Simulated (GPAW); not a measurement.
# GaN: plasmons and their dispersion

Wanted: the plasmon energy of GaN and how it moves with q.

Method: DFT, LDA, plane-wave PAW (GPAW data sets), scalar-relativistic, RPA, finite momentum transfer, in GPAW 26.7.0.

**1. The structure**

It takes space group F-43m (No. 216, cubic). The conventional cell has a = 4.507 Å, b = 4.507 Å, c = 4.507 Å, α = 90.00°, β = 90.00°, γ = 90.00°. Nearest to Ga lie 4 N at 1.95 Å. Nearest to N lie 4 Ga at 1.95 Å. Farther neighbours and most contacts between anions are not listed.

**2. Ground state**

First the ground state: is it a metal or has it a gap?

This step: DFT, LDA, plane-wave PAW (GPAW data sets), scalar-relativistic, ground state (GPAW 26.7.0).

The input, gs.py:

```python
from ase import Atoms
from ase.dft.bandgap import bandgap
from gpaw import GPAW, PW, FermiDirac

atoms = Atoms(['Ga', 'N'],
              cell=[[0.000000000000, 2.253500607500, 2.253500607500],
                    [2.253500607500, 0.000000000000, 2.253500607500],
                    [2.253500607500, 2.253500607500, 0.000000000000]],
              scaled_positions=[[0.000000000000, 0.000000000000, 0.000000000000],
                                [0.250000000000, 0.250000000000, 0.250000000000]],
              pbc=[True, True, True])
atoms.calc = GPAW(mode=PW(500), xc='LDA', kpts={'size': (9, 9, 9), 'gamma': True},
                  occupations=FermiDirac(0.05), maxiter=150, txt='gs.txt')
print('energy (eV)', atoms.get_potential_energy())
print('Fermi level (eV)', atoms.calc.get_fermi_level())
print('valence electrons', atoms.calc.get_number_of_electrons())
print('gap (eV)', bandgap(atoms.calc, output=None)[0])
print('direct gap (eV)', bandgap(atoms.calc, direct=True, output=None)[0])
atoms.calc.write('gs.gpw')
```

Launch:

```
$ OMP_NUM_THREADS=1 python gs.py
```

Numbers of over 12 decimals in the logs are rounded to 6 here.

Log:

```text
__  _  _
 | _ |_)|_||  |
 |__||  | ||/\| - 26.7.0

Versions:
  Python: 3.12.14
  ASE:    3.29.0
  Numpy:  2.5.5
  Scipy:  1.18.1
  Libxc:  7.0.0

Input parameters:
  mode=PW(ecut=500.0),
  kpts=MonkhorstPack(size=(9, 9, 9), gamma=True),
  maxiter=150,
  occupations=Occupations(name='fermi-dirac', width=0.05, fixmagmom=False),
  xc=XC(name='LDA')

Diagonalizing LCAO Hamiltonian
Converting LCAO to pw mode

           N
[...]
|          1 |         6.089 |     2.000 |
|          2 |         6.089 |     2.000 |
[...]
|          6 |        16.254 |     0.000 |
|          7 |        16.254 |     0.000 |

Gap: 1.743 eV
Transition (v -> c):
  (s=0, k=0, n=3, [0.00, 0.00, 0.00]) -> (s=0, k=0, n=4, [0.00, 0.00, 0.00])
No difference between direct/indirect transitions

--- standard output ---
energy (eV) -13.249430
Fermi level (eV) 6.983383
valence electrons 8.0
gap (eV) 1.743179
direct gap (eV) 1.743179
[key lines of the parts left out:]
Converged in 8 steps
Free energy:     -13.249430
dipole moment: (-12.687971, -12.687971, -12.687971)  # |e|*Ang
```

It took 5.2 s on 1 thread of Arm Neoverse V1, shared host; peak memory 0.12 GiB.

Read-outs, printed or worked out from the files:

| Property | Result |
| --- | --- |
| energy | -13.25 eV |
| Fermi energy | 6.983 eV |
| gap on the k-mesh | 1.743 eV |
| direct gap on the mesh | 1.743 eV |
| electrons | 8 |

There is a gap, 1.74 eV on this mesh (points off the mesh can give less).

**3. Bands for the response**

The response needs many more empty bands than the density does.

This step: DFT, LDA, plane-wave PAW (GPAW data sets), scalar-relativistic, bands at fixed density (GPAW 26.7.0).

The input, nscf.py:

```python
from ase.dft.bandgap import bandgap
from gpaw import GPAW, FermiDirac

calc = GPAW('gs.gpw').fixed_density(kpts={'size': (13, 13, 13), 'gamma': True}, nbands=30, convergence={'bands': 24},
                                    occupations=FermiDirac(0.001), txt='nscf.txt')
print('gap (eV)', bandgap(calc, output=None)[0])
print('direct gap (eV)', bandgap(calc, direct=True, output=None)[0])
print('top band over the Fermi level (eV)', min(calc.get_eigenvalues(kpt=k)[23] for k in range(len(calc.get_ibz_k_points()))) - calc.get_fermi_level())
calc.write('full.gpw', mode='all')
```

Launch:

```
$ OMP_NUM_THREADS=1 python nscf.py
```

Log:

```text
Diagonalizing LCAO Hamiltonian
Converting LCAO to pw mode
convergence criteria:
- Maximum integral of absolute [eigenst]ate change: 4e-08 eV^2 / valence electron
maximum number of iterations: 150

SCF iterations
|iter     |      energy | eigst |  dens |
|iter:   1||             | +3.40 |       |
|iter:   2||             | +1.58 |       |
|iter:   3||             | -0.69 |       |
|iter:   4||             | -2.16 |       |
|iter:   5||             | -3.71 |       |
|iter:   6||             | -4.92 |       |
|iter:   7||             | -6.37 |       |
|iter:   8||             | -7.41c|       |
SCF steps: 8
  __  _  _
 | _ |_)|_||  |
 |__||  | ||/\| - 26.7.0

Versions:
  Python: 3.12.14
  ASE:    3.29.0
  Numpy:  2.5.5
  Scipy:  1.18.1
  Libxc:  7.0.0

Input parameters:
  mode=PW(ecut=500.0),
  convergence={'bands': 24},
  gpts=array([18, 18, 18]),
  kpts=MonkhorstPack(size=(13, 13, 13), gamma=True),
  maxiter=150,
  nbands=30,
  occupations=Occupations(name='fermi-dirac', width=0.001, fixmagmom=False),
  parallel={},
  xc=XC(name='LDA')

--- standard output ---
gap (eV) 1.743179
direct gap (eV) 1.743179
top band over the Fermi level (eV) 39.451576
```

Run time: 30 s. Hardware: 1 thread; peak memory 0.16 GiB.

**4. Loss at finite momentum**

At finite momentum transfer the loss function −Im 1/ε shows plasmons and single-particle transitions.

This step: DFT, LDA, plane-wave PAW (GPAW data sets), scalar-relativistic, RPA, finite momentum transfer (GPAW 26.7.0).

The input, eels.py:

```python
import numpy as np
from gpaw.response.df import DielectricFunction

df = DielectricFunction('full.gpw', frequencies={'type': 'nonlinear', 'domega0': 0.03, 'omega2': 8},
                        ecut=50,
                        eta=0.15,
                        nbands=24,
                        txt='df.txt')
for i, q_c in enumerate([[0.0769230769, 0.0000000000, 0.0000000000], [0.1538461538, 0.0000000000, 0.0000000000], [0.2307692308, 0.0000000000, 0.0000000000], [0.3076923077, 0.0000000000, 0.0000000000], [0.3846153846, 0.0000000000, 0.0000000000]]):
    df.get_eels_spectrum(xc='RPA', q_c=np.array(q_c), filename=f'eels_{i}.csv')
```

Launch:

```
$ OMP_NUM_THREADS=1 python eels.py
```

Log:

```text
Using integrator: PointIntegrator
NonLinearFrequencyDescriptor(from 0.000 to 65.392 eV, 498 points)
Nonperiodic BCs:  [False False False]
Using integrator: PointIntegrator
NonLinearFrequencyDescriptor(from 0.000 to 65.392 eV, 498 points)
Nonperiodic BCs:  [False False False]

Calculating chi0 body with:
    Ground state adapter containing:
    Number of spins: 1
    Number of kpoints: 2197
    Number of irreducible kpoints: 84
    Number of completely occupied states: 4
    Number of partially occupied states: 4

    Linear response parametrization:
    q_c: [0.0769230769, 0.0, 0.0]
    Number of frequency points: 498
    Planewave cutoff: 50.0
    Number of bands: 24
    Number of planewaves: 15
    Broadening (eta): 0.15

Integrating chi0 body.

Symmetries of q_c:
    Direct symmetries (Uq -> q): 6
    Indirect symmetries (TUq -> q): 0
In total 6 allowed symmetries.

455 groups of equivalent kpoints. 79.289941% reduction.

Integral kind: spectral function
```

It took 39 s on 1 thread; peak memory 0.2 GiB.

Read-outs, printed or worked out from the files:

- centre of weight of the strongest loss peak in the window: 21.07 eV

The loss function −Im 1/ε(q,E) has structure finer than the step of the table below, so its rows give means over 2 eV, whole bins alone (the curve runs from 0 to 36 eV). Peaks (eV: height): q = 0.19 Å⁻¹ 19.7: 2.62, 21.3: 2.96; q = 0.37 Å⁻¹ 22.0: 2.70; q = 0.56 Å⁻¹ 21.9: 2.33; q = 0.74 Å⁻¹ 22.2: 1.76, 25.0: 1.81; q = 0.93 Å⁻¹ 22.3: 1.58, 25.3: 1.48.

The momentum lies along (-0.58, 0.58, 0.58). Table of loss function −Im 1/ε(q,E) by energy loss; means over each step:

```
energy loss (eV)  q = 0.19 Å⁻¹  q = 0.37 Å⁻¹  q = 0.56 Å⁻¹  q = 0.74 Å⁻¹  q = 0.93 Å⁻¹
               2        0.0129       0.00456       0.00220       0.00151       0.00119
               4        0.0424        0.0361        0.0199       0.00813       0.00470
               6        0.0729        0.0687        0.0575        0.0427        0.0241
               8         0.162         0.136         0.105        0.0859        0.0674
              10         0.202         0.202         0.188         0.165         0.139
              12         0.198         0.208         0.211         0.214         0.215
              14         0.305         0.306         0.310         0.299         0.275
              16         0.607         0.632         0.649         0.650         0.629
              18          1.18          1.11          1.03         0.900         0.770
              20          2.45          2.08          1.65          1.30          1.01
              22          2.44          2.30          1.99          1.61          1.31
              24          1.57          1.70          1.73          1.59          1.29
              26         0.902         0.957          1.10          1.21          1.20
              28         0.413         0.460         0.567         0.731         0.897
              30         0.326         0.372         0.454         0.570         0.709
              32         0.414         0.452         0.507         0.567         0.651
              34         0.352         0.363         0.390         0.438         0.496
```

**5. Results**

```json
{
  "centre of weight of the strongest loss peak in the window (loss at finite momentum, q = 0.19 per Å)": "21.1 eV"
}
```

What this shows: At q = 0.19 Å⁻¹ the loss function has distinct maxima near 19.7 eV, 21.3 eV, 23.7 eV and 32.0 eV. Loss at finite momentum: the centre of weight of the main loss peak, taken over the points above half height, moves from 21.1 eV at q = 0.19 Å⁻¹ to 22.2 eV at 0.56 Å⁻¹. Heights and fine structure depend on the k-mesh and the broadening typed. The window ends at 36 eV, and stronger loss can lie above it. Excitons are missing, and the LDA gap sets the onset of loss too low as a rule.

[Machine, clock and banner lines and Python warnings are left out of the logs.]

[Logs are printed without paths, hosts, clocks, repeated set-up lines and the standing remarks that a program may print on its own settings, such as how far it seeks lower states.]

[Hosts, paths, dates, database ids (printed as entryN), source tags and the programs' standing remarks are cut or masked in the printed files.]
